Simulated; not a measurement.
# LaCrSb3: parallel and opposed starts, part 2 of 2

Does LaCrSb3 prefer parallel or opposed moments?

Plane-wave spin-polarised DFT; first run at PBEsol; each input names its own settings.

So far, largest site moment (μB): step 2 (order 1, typed as ferro ++++) 2.67; step 3 (run 2 (antiferro +−−+)) 2.47; step 4 (run 3 (antiferro +−+−)) 2.67.

In doubt: warnings of the run leave room for a lower electronic state (steps 5, 6), so energies may not be the lowest and differences between runs may mislead.

**5. Order 4, typed as antiferro q=(0,0,1/2) +−+−+−−+**

Level of this step: PBEsol; plane-wave spin-polarised DFT, collinear, default PAW files, self-consistent single point.

Wavevectors q are in fractions of the reciprocal vectors of the first cell as typed.

This order needs a doubled cell of 40 atoms.

Input file input.yaml:

```yaml
crystal:
  lattice:
    - [13.3831012402, 0.0, 0.0]
    - [0.0, 6.2188672001, 0.0]
    - [0.0, 0.0, 12.6488729402]
  atoms:
    - { symbol: La, position: [0.68948235, 0.50410254, 0.125] }
    - { symbol: La, position: [0.68948235, 0.50410254, 0.625] }
    - { symbol: La, position: [0.31051765, 0.49589746, 0.375] }
    - { symbol: La, position: [0.31051765, 0.49589746, 0.875] }
    - { symbol: La, position: [0.68948235, 0.99589746, 0.375] }
    - { symbol: La, position: [0.68948235, 0.99589746, 0.875] }
    - { symbol: La, position: [0.31051765, 0.00410254, 0.125] }
    - { symbol: La, position: [0.31051765, 0.00410254, 0.625] }
    - { symbol: Cr, position: [0.09043466, 0.75, 0.25], spin: 2.5 }
    - { symbol: Cr, position: [0.09043466, 0.75, 0.75], spin: -2.5 }
    - { symbol: Cr, position: [0.90956534, 0.25, 0.0], spin: 2.5 }
    - { symbol: Cr, position: [0.90956534, 0.25, 0.5], spin: -2.5 }
    - { symbol: Cr, position: [0.90956534, 0.25, 0.25], spin: 2.5 }
    - { symbol: Cr, position: [0.90956534, 0.25, 0.75], spin: -2.5 }
    - { symbol: Cr, position: [0.09043466, 0.75, 0.0], spin: -2.5 }
    - { symbol: Cr, position: [0.09043466, 0.75, 0.5], spin: 2.5 }
    - { symbol: Sb, position: [0.93673388, 0.60626274, 0.125] }
    - { symbol: Sb, position: [0.93673388, 0.60626274, 0.625] }
    - { symbol: Sb, position: [0.06326612, 0.39373726, 0.375] }
    - { symbol: Sb, position: [0.06326612, 0.39373726, 0.875] }
    - { symbol: Sb, position: [0.93673388, 0.89373726, 0.375] }
    - { symbol: Sb, position: [0.93673388, 0.89373726, 0.875] }
    - { symbol: Sb, position: [0.06326612, 0.10626274, 0.125] }
    - { symbol: Sb, position: [0.06326612, 0.10626274, 0.625] }
    - { symbol: Sb, position: [0.78308877, 0.99979486, 0.125] }
    - { symbol: Sb, position: [0.78308877, 0.99979486, 0.625] }
    - { symbol: Sb, position: [0.21691123, 0.00020513, 0.375] }
    - { symbol: Sb, position: [0.21691123, 0.00020513, 0.875] }
    - { symbol: Sb, position: [0.78308877, 0.50020514, 0.375] }
    - { symbol: Sb, position: [0.78308877, 0.50020514, 0.875] }
    - { symbol: Sb, position: [0.21691123, 0.49979487, 0.125] }
    - { symbol: Sb, position: [0.21691123, 0.49979487, 0.625] }
    - { symbol: Sb, position: [0.49854842, 0.75, 0.25] }
    - { symbol: Sb, position: [0.49854842, 0.75, 0.75] }
    - { symbol: Sb, position: [0.50145158, 0.25, 0.0] }
    - { symbol: Sb, position: [0.50145158, 0.25, 0.5] }
    - { symbol: Sb, position: [0.50145158, 0.25, 0.25] }
    - { symbol: Sb, position: [0.50145158, 0.25, 0.75] }
    - { symbol: Sb, position: [0.49854842, 0.75, 0.0] }
    - { symbol: Sb, position: [0.49854842, 0.75, 0.5] }
magnetization:
  spin_polarized: true
kpoints:
  mp_grid: { grid: [4, 8, 4] }
hamiltonian:
  xc: pbesol
scf:
  occupations: { method: fermi_dirac, width: 0.1 }
checkpoint:
  write: ground.run
  compress: false
  write_wavefunctions: false
  write_every: 100000
```

Started as:

```
> dft run input.yaml --threads 32 --pin off --max-ram 143360MiB --backend cuda --events-out ev --progress --plain --runs-dir out
```

Numbers of over 12 decimals in the logs are rounded to 6 here.

Output:

```text
[...]
Crystal: 40 atoms, lattice volume = 1052.737 Å³
Basis set: ecut = 420 eV, 20611 PW (Γ)
Bands: 348, of which v1, the nominal top of the filled ones, is band 280 counted from 1 (279 counted from 0)
Symmetry: 2 space group operations
[...]
k-points: 68 of 128
[...]
Starting moments: Σ|m| = 20 μB on 8 of 40 sites
[...]
Free energy (F): -229897.152292 eV
[...]
Internal energy: -229896.416244 eV  (E = F + TS)
E sigma→0 (E₀):  -229896.784268 eV
Entropy (-TS):   -0.736048 eV (-18.401 meV/atom)
Fermi energy:    11.562478 eV
[...]
[key lines of the parts left out:]
SCF converged after 21 iterations
Magnetization: 0.0000 μB (280.0000 up, 280.0000 down)
```

Elapsed: 47 s, on 1 × NVIDIA GB200 with 32 threads of Arm Neoverse V2, shared host; peak memory 2.9 GiB.

The run ends antiferromagnetic, with moments up to 2.72 μB, 4.26 meV an atom above the first run in free energy.

**6. Order 5, typed as antiferro ++−−**

Input file input.yaml:

```yaml
crystal:
  lattice:
    - [13.3831012402, 0.0, 0.0]
    - [0.0, 6.2188672001, 0.0]
    - [0.0, 0.0, 6.3244364701]
  atoms:
    - { symbol: La, position: [0.68948235, 0.50410254, 0.25] }
    - { symbol: La, position: [0.31051765, 0.49589746, 0.75] }
    - { symbol: La, position: [0.68948235, 0.99589746, 0.75] }
    - { symbol: La, position: [0.31051765, 0.00410254, 0.25] }
    - { symbol: Cr, position: [0.09043466, 0.75, 0.5], spin: 2.5 }
    - { symbol: Cr, position: [0.90956534, 0.25, 0.0], spin: 2.5 }
    - { symbol: Cr, position: [0.90956534, 0.25, 0.5], spin: -2.5 }
    - { symbol: Cr, position: [0.09043466, 0.75, 0.0], spin: -2.5 }
    - { symbol: Sb, position: [0.93673388, 0.60626274, 0.25] }
    - { symbol: Sb, position: [0.06326612, 0.39373726, 0.75] }
    - { symbol: Sb, position: [0.93673388, 0.89373726, 0.75] }
    - { symbol: Sb, position: [0.06326612, 0.10626274, 0.25] }
    - { symbol: Sb, position: [0.78308877, 0.99979486, 0.25] }
    - { symbol: Sb, position: [0.21691123, 0.00020513, 0.75] }
    - { symbol: Sb, position: [0.78308877, 0.50020514, 0.75] }
    - { symbol: Sb, position: [0.21691123, 0.49979487, 0.25] }
    - { symbol: Sb, position: [0.49854842, 0.75, 0.5] }
    - { symbol: Sb, position: [0.50145158, 0.25, 0.0] }
    - { symbol: Sb, position: [0.50145158, 0.25, 0.5] }
    - { symbol: Sb, position: [0.49854842, 0.75, 0.0] }
magnetization:
  spin_polarized: true
kpoints:
  mp_grid: { grid: [4, 8, 8] }
hamiltonian:
  xc: pbesol
scf:
  occupations: { method: fermi_dirac, width: 0.1 }
checkpoint:
  write: ground.run
  compress: false
  write_wavefunctions: false
  write_every: 100000
```

Output:

```text
[...]
GPU FFT provider: cuFFT
GPU libraries: cuBLAS 13.8.1, cuFFT 12.4.0, cuSOLVER 12.3.2
[...]
Crystal: 20 atoms, lattice volume = 526.368 Å³
Basis set: ecut = 420 eV, 10289 PW (Γ)
Bands: 174, of which v1, the nominal top of the filled ones, is band 140 counted from 1 (139 counted from 0)
Symmetry: 4 space group operations
[...]
Free energy (F): -114948.535223 eV
[...]
Internal energy: -114948.128408 eV  (E = F + TS)
E sigma→0 (E₀):  -114948.331815 eV
Entropy (-TS):   -0.406815 eV (-20.341 meV/atom)
Fermi energy:    11.540522 eV
[...]
[key lines of the parts left out:]
SCF converged after 17 iterations
Magnetization: -0.0000 μB (140.0000 up, 140.0000 down)
```

Wall time 18 s (1 × NVIDIA GB200 with 32 threads); peak memory 1.5 GiB.

The run ends antiferromagnetic, with moments up to 2.64 μB, 6.30 meV an atom above the first run in free energy.

**7. Ranking**

Lowest of the starts tried; no proof of the ground state. Ranking, by row:

```tsv
typed order	final state	order kept	energy over the lowest (meV an atom)	energy (meV a magnetic atom)	largest moment (μB)	net moment (μB a cell)	atoms
ferro ++++	ferromagnetic	yes	0	0	2.667	10.27	20
antiferro +-+-	antiferromagnetic	yes	2.866	14.33	2.67	0	20
antiferro q=(0,0,1/2) +-+-+--+	antiferromagnetic	yes	4.257	21.28	2.719	0	40
antiferro ++--	antiferromagnetic	yes	6.303	31.52	2.644	0	20
antiferro +--+	antiferromagnetic	yes	26.4	132	2.473	0	20
```

**8. Check by the couplings**

Couplings from a run on the lowest state (constrained moments), for some of the shells:

```tsv
pair	distance (Å)	mean J (meV)	range within the shell (meV)
Cr–Cr	3.16	-31.2	0
Cr–Cr	3.94	22.7	0
Cr–Cr	5.05	2.90	0
Cr–Cr	6.22	1.77	0
Cr–Cr	6.32	8.96	0
Cr–Cr	6.98	-3.78	0
Cr–Cr	7.45	0.996	0.78
Cr–Cr	8.87	-0.653	0.49
```

With E = −Σ J e·e over ordered pairs, summed pair by pair out to 11.53 Å, the orders cost (meV a magnetic atom):

```tsv
typed order	self-consistent	from the couplings
ferro ++++	0.0	0.0
antiferro +-+-	14.3	-126.4
antiferro q=(0,0,1/2) +-+-+--+	21.3	14.0
antiferro ++--	31.5	-62.3
antiferro +--+	132.0	122.2
```

**9. Summary of results**

```yaml
lowest_state_found: ferromagnetic (typed ferro ++++)
largest_site_moment_in_that_state: 2.67 μB
net_moment_a_cell_in_that_state: 10.3 μB
next_state: antiferromagnetic, 14.3 meV a magnetic atom higher
```

What this shows: Of the runs that finished, the ferromagnetic state from the start «ferro ++++» lies lowest, with moments up to 2.67 μB, 14 meV a magnetic atom below the next, an antiferromagnetic state. A coupling run on the lowest state with moments reads a negative rotation (-503 meV a cell at q = (-0.50, 0.00, 0.00) of its cell, a point of a coarse mesh), so another order, collinear or not, may lie lower; for orders in the ranking the self-consistent energies outweigh this reading. The couplings rank the orders otherwise than the self-consistent runs; why was not tested. These are free energies at a smearing of 0.1 eV.

To bear in mind: Only free energies at a smearing of 0.1 eV are compared; with states at the Fermi level the differences shift at zero width. Only the starts of this study were tried, which is no proof of the ground state: further patterns and wavevectors are not in the ranking. The cell is a computed entry of a database, at its computed volume; whether it is the phase that this substance takes at low temperature was not checked, so the results belong to this structure alone.

[Logs and program files are shortened in this print: banners, set-up blocks, solver, clock and traceback lines can be left out without a mark of their own.]

[Logs are printed without paths, hosts, clocks, repeated set-up lines and the standing remarks that a program may print on its own settings, such as how far it seeks lower states.]

[Hosts, paths, dates, database ids (printed as entryN), source tags and the programs' standing remarks are cut or masked in the printed files.]

[Where a cell is said to come from a database of computed structures, the database is the Materials Project.]
